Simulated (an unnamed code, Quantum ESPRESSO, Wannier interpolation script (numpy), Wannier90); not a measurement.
# Berry curvature and Hall response of FeCo, part 2 of 3

Aim: the intrinsic anomalous Hall and Nernst conductivities of FeCo, and how far they are converged.

Quantum ESPRESSO and Wannier90; PBE, plane waves, spinors with spin–orbit coupling; Wannier interpolation.

So far. Step 2 (The state with spin–orbit coupling): The run ends ferromagnetic, in the typed pattern.

### Step 7. Check of the interpolation

Level of this step: PBE plane-wave DFT on spinors with spin-orbit coupling, PseudoDojo norm-conserving fully relativistic potentials; Wannier interpolation (Wannier90).

Before any sum the model is held against the path.

The input, w.win:

```
(the same file with)
geninterp = true
```

Launch:

```sh
$ OMP_NUM_THREADS=1 postw90.x w > geninterp.out
```

The program printed:

```text
[excerpt: banners, tables of k-points and intermediate centres left out]
                                    SYSTEM
                                    ------
                              Lattice Vectors (Ang)
                    a_1     2.857000   0.000000   0.000000
                    a_2     0.000000   2.857000   0.000000
                    a_3     0.000000   0.000000   2.857000
                   Unit Cell Volume:      23.32012  (Ang^3)
                        Reciprocal-Space Vectors (Ang^-1)
                    b_1     2.199225   0.000000   0.000000
                    b_2     0.000000   2.199225   0.000000
                    b_3     0.000000   0.000000   2.199225
 *----------------------------------------------------------------------------*
 |   Site       Fractional Coordinate          Cartesian Coordinate (Ang)     |
 +----------------------------------------------------------------------------+
 | fe   1   0.50000   0.50000   0.50000   |    1.42850   1.42850   1.42850    |
 | co   1   0.00000   0.00000   0.00000   |    0.00000   0.00000   0.00000    |
 *----------------------------------------------------------------------------*
 *-------------------------------- POSTW90 -----------------------------------*
 |  Number of Wannier Functions               :                36             |
 |  Number of electrons per state             :                 1             |
 |  Scissor shift applied to conduction bands :             0.000             |
 |  Number of valence bands                   :       not defined             |
 |  Fermi energy (eV)                         :             0.000             |
 |  Output verbosity (1=low, 5=high)          :                 1             |
 |  Timing Level (1=low, 5=high)              :                 1             |
[... cut ...]
 |  Global interpolation k-points defined     :                 F             |
 *----------------------------------------------------------------------------*
 *----------------------------------------------------------------------------*
 *------------------------Generic Band Interpolation--------------------------*
 |  Compute Properties at given k-points      :                 T             |
 |  Calculate band gradients                  :                 F             |
 |  Write data into a single file             :                 T             |
 *----------------------------------------------------------------------------*
 *---------------------------------- K-MESH ----------------------------------*
 +----------------------------------------------------------------------------+
 |                    Distance to Nearest-Neighbour Shells                    |
 |                    ------------------------------------                    |
 |          Shell             Distance (Ang^-1)          Multiplicity         |
 |          -----             -----------------          ------------         |
 +----------------------------------------------------------------------------+
 | The b-vectors are chosen automatically                                     |
 | The following shells are used:                       1                     |
 +----------------------------------------------------------------------------+
 |                        Shell   # Nearest-Neighbours                        |
 |                        -----   --------------------                        |
 |                          1               6                                 |
 +----------------------------------------------------------------------------+
 | Completeness relation is fully satisfied [Eq. (B1), PRB 56, 12847 (1997)]  |
 +----------------------------------------------------------------------------+
 |                  b_k Vectors (Ang^-1) and Weights (Ang^2)                  |
 |                  ----------------------------------------                  |
 |            No.         b_k(x)      b_k(y)      b_k(z)        w_b           |
 |            ---        --------------------------------     --------        |
 +----------------------------------------------------------------------------+
 |                           b_k Directions (Ang^-1)                          |
 |                           -----------------------                          |
 |            No.           x           y           z                         |
 |            ---        --------------------------------                     |
 +----------------------------------------------------------------------------+
 Reading restart information from file w.chk :
 written on   at 01:42:54 ... done
 *---------------------------------------------------------------------------*
 |                      Generic Band Interpolation routines                  |
 *---------------------------------------------------------------------------*
 |                                All done.                                  |
 *---------------------------------------------------------------------------*
 *===========================================================================*
 *===========================================================================*
 All done: postw90 exiting
```

Wannier model against the run's bands. Electronic bands along the path, in eV, zero at the Fermi level; # counts the bands kept:

```csv
point,#14,#15,#16,#17,#18,#19,#20,#21
Γ,-1.12,-1.11,-1.06,-1.02,0.82,0.82,1.51,1.55
halfway,-1.39,-1.21,-1.17,-0.84,0.19,0.56,0.61,1.03
X,-1.19,-1.12,-1.12,-0.98,-0.86,-0.38,-0.28,-0.25
halfway,-1.61,-1.30,-1.27,-0.66,-0.53,0.21,0.25,1.14
M,-0.83,-0.33,-0.33,-0.31,-0.31,0.50,0.56,0.83
halfway,-1.73,-1.46,-0.98,-0.93,0.05,0.39,0.51,0.90
Γ,-1.12,-1.11,-1.06,-1.02,0.82,0.82,1.51,1.55
halfway,-1.96,-1.67,-1.65,-1.04,0.72,0.76,0.93,0.94
R,-2.00,-1.97,-1.97,0.61,0.61,1.58,1.58,8.59
halfway,-1.85,-1.79,-1.75,0.45,0.66,0.71,1.04,1.11
X,-1.19,-1.12,-1.12,-0.98,-0.86,-0.38,-0.28,-0.25
```

The same for DFT:

```csv
point,#14,#15,#16,#17,#18,#19,#20,#21
Γ,-1.12,-1.11,-1.06,-1.02,0.82,0.82,1.51,1.55
X,-1.19,-1.12,-1.12,-1.00,-0.87,-0.38,-0.28,-0.25
M,-0.83,-0.31,-0.31,-0.29,-0.29,0.51,0.56,0.83
Γ,-1.12,-1.11,-1.06,-1.02,0.82,0.82,1.51,1.55
R,-2.01,-1.98,-1.98,0.61,0.61,1.58,1.58,7.38
X,-1.19,-1.12,-1.12,-1.00,-0.87,-0.38,-0.28,-0.25
```

This step gave:

```
miss along the path near the Fermi energy, r.m.s.  : 0.0083 eV
miss along the path near the Fermi energy, largest : 0.085 eV
```

### Step 8. Sums over the zone

Now the model is summed over the zone. Several meshes show the convergence; the finer ones use the symmetry of the state to skip equivalent points.

A script takes Wannier90's subspace and gauge as they are, with no iterations of its own, and reads the exact spin matrices. Pairs of states closer than 0.02 eV are damped in the spin and orbital sums (the key broadening serves the optics alone). Meshes are rounded to multiples of the Wannier mesh, and the results are averaged over the point group, which imposes its zeros and equalities. Vectors are given as (σ_yz, σ_zx, σ_xy). The axis is that of the majority spin, which the programs print as a positive magnetization (up less down electrons); the magnetic moment of electrons points against their spin, so papers that count along it give the other sign.

The input, berry.in:

```
seed = w
model = wannier90
reduce_mesh = true
fermi_energy = 18.41455
temperature = 300
threads = 4
electrons = 17
moments = 1.658 1.658 1.658  1.052 1.052 1.052
meshes = 35 35 35  75 75 75  110 110 110
outer_window = 9.12 68.37
frozen_window = 9.12 21.41
broadening = 0.1
plane = -0.5 -0.5 -0.0  1 0 0  0 1 0
plane_points = 61
node_window = 0.2
node_mesh = 14
```

Launch:

```sh
$ python berry.py berry.in
```

The program printed:

```text
Wannier interpolation of Berry-phase quantities

 bands 74, functions 36, k-points 125 (5 5 5), neighbours 6
 states in the outer window: 64 to 73; frozen: 20 to 24
 subspace: Omega_I = 19.6681 A^2 [...]; least singular value of the projections 2.53e-01; [...]; share on the trial orbitals 0.9804
 total spread 36.0490 A^2
   n      centre (A)                     spread (A^2)
   1    1.4285    1.4285    1.4285     1.6651
   2    1.4285    1.4285    1.4285     1.6877
   3    1.4285    1.4285    1.4285     1.5966
   4    1.4285    1.4285    1.4285     1.6213
   5    1.4285    1.4285    1.4285     1.5966
   6    1.4285    1.4285    1.4285     1.6212
[...]
sums are averaged over 12 operations of the point group (6 with time reversal)
 Fermi level of the model for 17 electrons at 300 K: 18.4167 eV (+2 meV from the typed one)
 model ready after 34 s

 anomalous Hall conductivity at the Fermi level (S/cm)
   mesh            T = 0: yz          zx          xy    |  T: yz          zx          xy       seconds   points summed
   35   35   35       -122.8      -122.8      -122.8  |      -131.1      -131.1      -131.1      35.3     42875
   75   75   75       -138.2      -138.2      -138.2  |      -130.1      -130.1      -130.1      34.0     43000
  110  110  110       -145.8      -145.8      -145.8  |      -142.2      -142.2      -142.2      99.9    128000
 mesh 35 35 35: spin Hall z:xy x:yz y:zx     446.1     446.1     446.1; orbital    1640.3    1640.3    1640.3; Nernst  -0.117  -0.117  -0.117
 mesh 75 75 75: spin Hall z:xy x:yz y:zx     389.3     389.3     389.3; orbital    1612.7    1612.7    1612.7; Nernst  -0.187  -0.187  -0.187
 mesh 110 110 110: spin Hall z:xy x:yz y:zx     419.4     419.4     419.4; orbital    1640.4    1640.4    1640.4; Nernst  -0.141  -0.141  -0.141
 largest part removed by the averaging on the shifted mesh 35 35 35 (noise of model and mesh): ahc 14, shc 90, ohc 79

 at the Fermi level, T = 300 K: states below 17.000, density of states 1.258 /eV a cell
 anomalous Nernst conductivity yz zx xy (A/(m K)):    -0.141    -0.141    -0.141
 plasma energies xx yy zz (eV):    6.287    6.287    6.287
 spin moment of the model (muB):    2.663    2.663    2.663
 orbital moment about the atoms (muB):   0.0854   0.0854   0.0854
 spin Hall conductivity ((hbar/e) S/cm); rows current, columns field
   x         0.0     -188.5      188.5
           229.2       29.5      419.4
          -229.2     -419.4      -29.5
   y       -29.5     -229.2     -419.4
           188.5        0.0     -188.5
           419.4      229.2       29.5
   z        29.5      419.4      229.2
          -419.4      -29.5     -229.2
          -188.5      188.5        0.0
 orbital (atom-centred) Hall conductivity ((hbar/e) S/cm); rows current, columns field
   x         0.0       -6.5        6.5
            -2.4       -1.2     1640.4
             2.4    -1640.4        1.2
   y         1.2        2.4    -1640.4
             6.5        0.0       -6.5
          1640.4       -2.4       -1.2
   z        -1.2     1640.4       -2.4
         -1640.4        1.2        2.4
            -6.5        6.5        0.0
[...]
curvature map on 61 x 61 points: largest |Omega| x y z (A^2)       43.4       43.4        4.2

 touching points of neighbouring bands within 0.2 eV: 12 found (5 s; the search isn't exhaustive)
    k (fractional)              lower band  E-EF (eV)  Chern number
  -0.3092   0.0000  -0.1031       19       0.200 line or unresolved
  -0.3092  -0.1031   0.0000       19       0.200 line or unresolved
  -0.1031  -0.3092   0.0000       19       0.200 line or unresolved
  -0.1031   0.0000  -0.3092       19       0.200 line or unresolved
   0.0000  -0.1031  -0.3092       19       0.200 line or unresolved
   0.0000  -0.3092  -0.1031       19       0.200 line or unresolved
   0.0617   0.3578   0.0617       19       0.109 line or unresolved
   0.3578   0.0617   0.0617       19       0.109 line or unresolved
   0.0617   0.0617   0.3578       19       0.109 line or unresolved
   0.4427  -0.0092   0.0096       20      -0.181       +1
  -0.0092   0.0096   0.4427       20      -0.181       +1
   0.0096   0.4427  -0.0092       20      -0.181       +1

 done after 217 s
```

It took 3.6 min on 4 threads; peak memory 0.6 GiB.

The model follows the run's bands within 1.5 eV of the Fermi energy to 8.3 meV r.m.s. and 85 meV at worst, inside the 50 and 400 meV that were set as limits.

On the meshes from coarse to fine the Hall conductivity along the spin axis at 300 K reads -227, -225 and -246 S/cm. The last step changes it by about 8 %.

T = 300 K, mesh [110, 110, 110]. Table of anomalous Hall conductivity, yz = zx = xy by shift of the Fermi energy, zero at the neutral filling:

```csv
shift of the Fermi energy (eV),"anomalous Hall conductivity, yz = zx = xy (S/cm)"
-1.50,448
-1.40,1.3
-1.35,-26.8
-1.25,-254
-1.20,-349
-1.10,-368
-1.00,-232
-0.95,-166
-0.85,-77.5
-0.75,-183
-0.70,-143
-0.60,-92
-0.55,-83.8
-0.45,-66.6
-0.35,-65.5
-0.30,-80.1
-0.20,-147
-0.10,-141
-0.05,-146
0.00,-142
0.05,-127
0.10,-99.4
0.20,26.4
0.30,-65.4
0.35,-204
0.45,-454
0.55,-406
0.60,-311
0.70,63.5
0.75,99.6
0.85,84.7
0.95,80.2
1.00,-6.6
1.10,-214
1.20,-175
1.25,-68.1
1.35,-10.2
1.40,17.2
1.50,-30.2
```

T = 300 K, mesh [110, 110, 110]. Anomalous Nernst conductivity, yz = zx = xy against shift of the Fermi energy, zero at the neutral filling:

```csv
shift of the Fermi energy (eV),"anomalous Nernst conductivity, yz = zx = xy (A/(m K))"
-1.50,4.83
-1.40,1.13
-1.30,1.79
-1.20,0.836
-1.10,-0.231
-1.00,-0.953
-0.90,-0.733
-0.80,0.851
-0.65,-0.349
-0.55,-0.114
-0.45,-0.05
-0.35,0.078
-0.25,0.534
-0.15,-0.062
-0.05,0.006
0.00,-0.141
0.05,-0.319
0.15,-0.939
0.25,0.654
0.35,1.94
0.45,1.18
0.55,-1.35
0.65,-2.78
0.80,0.098
0.90,-0.002
1.00,0.436
1.10,2.34
1.20,-1.61
1.30,-0.374
1.40,-0.274
1.50,-0.103
```

Bands and moments of 0 K. Anomalous Nernst conductivity, yz = zx = xy against T:

```csv
T (K),"anomalous Nernst conductivity, yz = zx = xy (A/(m K))"
50,-0.001
100,-0.02
150,-0.047
200,-0.079
300,-0.141
400,-0.217
500,-0.3
```

Sign(Ω) log10(1 + |Ω|/Å²), Ω along x of the filled states over k along [1.0, 0.0, 0.0] and k along [0.0, 1.0, 0.0].

Ten even steps from '_' (-0.61) to '@' (1.12), each cell a mean:
```
++============--------====--------====----================++
==--============--....__..::----==##****++============++++==
----------------------==**##----__::------================--
------------------====--::..::======::::------------======--
------------------::....::::----====--------------------==--
----------------::....::::----------------------------------
----====----::::....::::------------------------------------
--======--........::::--------------------------::::--------
====**++::__....::------------------------------__..--++====
++++==@@____..::------------------------------::....@@==++++
----::--::__::--------------------------------::....==------
------==....::--------------------------------::__::--::----
++++==@@....::------------------------------::..____@@==++++
====++--..__------------------------------::....__::++**====
--------::::--------------------------::::........--======--
------------------------------------::::....::::----====----
----------------------------------::::....::----------------
--==--------------------====----::::....::------------------
--======------------::::======::..::--====------------------
--================------::__----##**==----------------------
==++++============++****##==----::..__....--============--==
++================----====--------====--------============++
```
Columns: k along [1.0, 0.0, 0.0] from -0.5 to 0.5; rows upwards: k along [0.0, 1.0, 0.0] from -0.5 to 0.5.

Touching points found near the Fermi energy:

```csv
k1,k2,k3,lower band of the model,E - EF (eV),Chern number (0: line or unresolved)
-0.3092,0,-0.1031,19,0.2,0
-0.3092,-0.1031,0,19,0.2,0
-0.1031,-0.3092,0,19,0.2,0
-0.1031,0,-0.3092,19,0.2,0
0,-0.1031,-0.3092,19,0.2,0
0,-0.3092,-0.1031,19,0.2,0
0.0617,0.3578,0.0617,19,0.109,0
0.3578,0.0617,0.0617,19,0.109,0
0.0617,0.0617,0.3578,19,0.109,0
0.4427,-0.0092,0.0096,20,-0.181,1
-0.0092,0.0096,0.4427,20,-0.181,1
0.0096,0.4427,-0.0092,20,-0.181,1
```

Lorentzian half width 0.1 eV; sound only where both levels lie in the frozen window. Interband conductivity against photon energy:

```csv
photon energy (eV),Re xx = Re yy = Re zz (S/cm),Re yz = Re zx = Re xy (S/cm),Im yz = Im zx = Im xy (S/cm)
0.000,3851,-94,0
0.200,2522,-76,-11
0.400,1455,-67,-9
0.600,1392,-47,5
0.800,2577,-53,73
1.000,4636,-194,56
1.200,4084,-175,-20
1.400,4378,-176,-41
1.600,5070,-187,-89
1.800,5784,-168,-129
2.000,6711,-150,-181
2.200,7774,-85,-227
2.400,9313,15,-233
2.600,9612,67,-132
2.800,8756,24,-117
3.000,7685,43,-108
3.200,6974,46,-98
3.400,6256,58,-82
3.600,5414,56,-65
3.800,4469,52,-55
4.000,3860,49,-46
4.200,3409,43,-40
4.400,3157,37,-40
4.600,2895,40,-41
4.800,2651,42,-36
5.000,2630,42,-33
5.200,2772,43,-33
5.400,2781,47,-31
5.600,2741,52,-24
5.800,2656,53,-21
6.000,2714,62,-13
```

(Part 2 of 3 ends here.)

[Logs and program files are shortened in this print: banners, set-up blocks, solver, clock and traceback lines can be left out without a mark of their own.]

[Logs are printed without paths, hosts, clocks, repeated set-up lines and the standing remarks that a program may print on its own settings, such as how far it seeks lower states.]

[Hosts, paths, dates, database ids (printed as entryN), source tags and the programs' standing remarks are cut or masked in the printed files.]

[Where a cell is said to come from a database of computed structures, the database is the Materials Project.]

[Lattice constants of own cells that a recipe calls measured were typed without a cited source.]

[This study's Quantum ESPRESSO runs used version 7.5.]
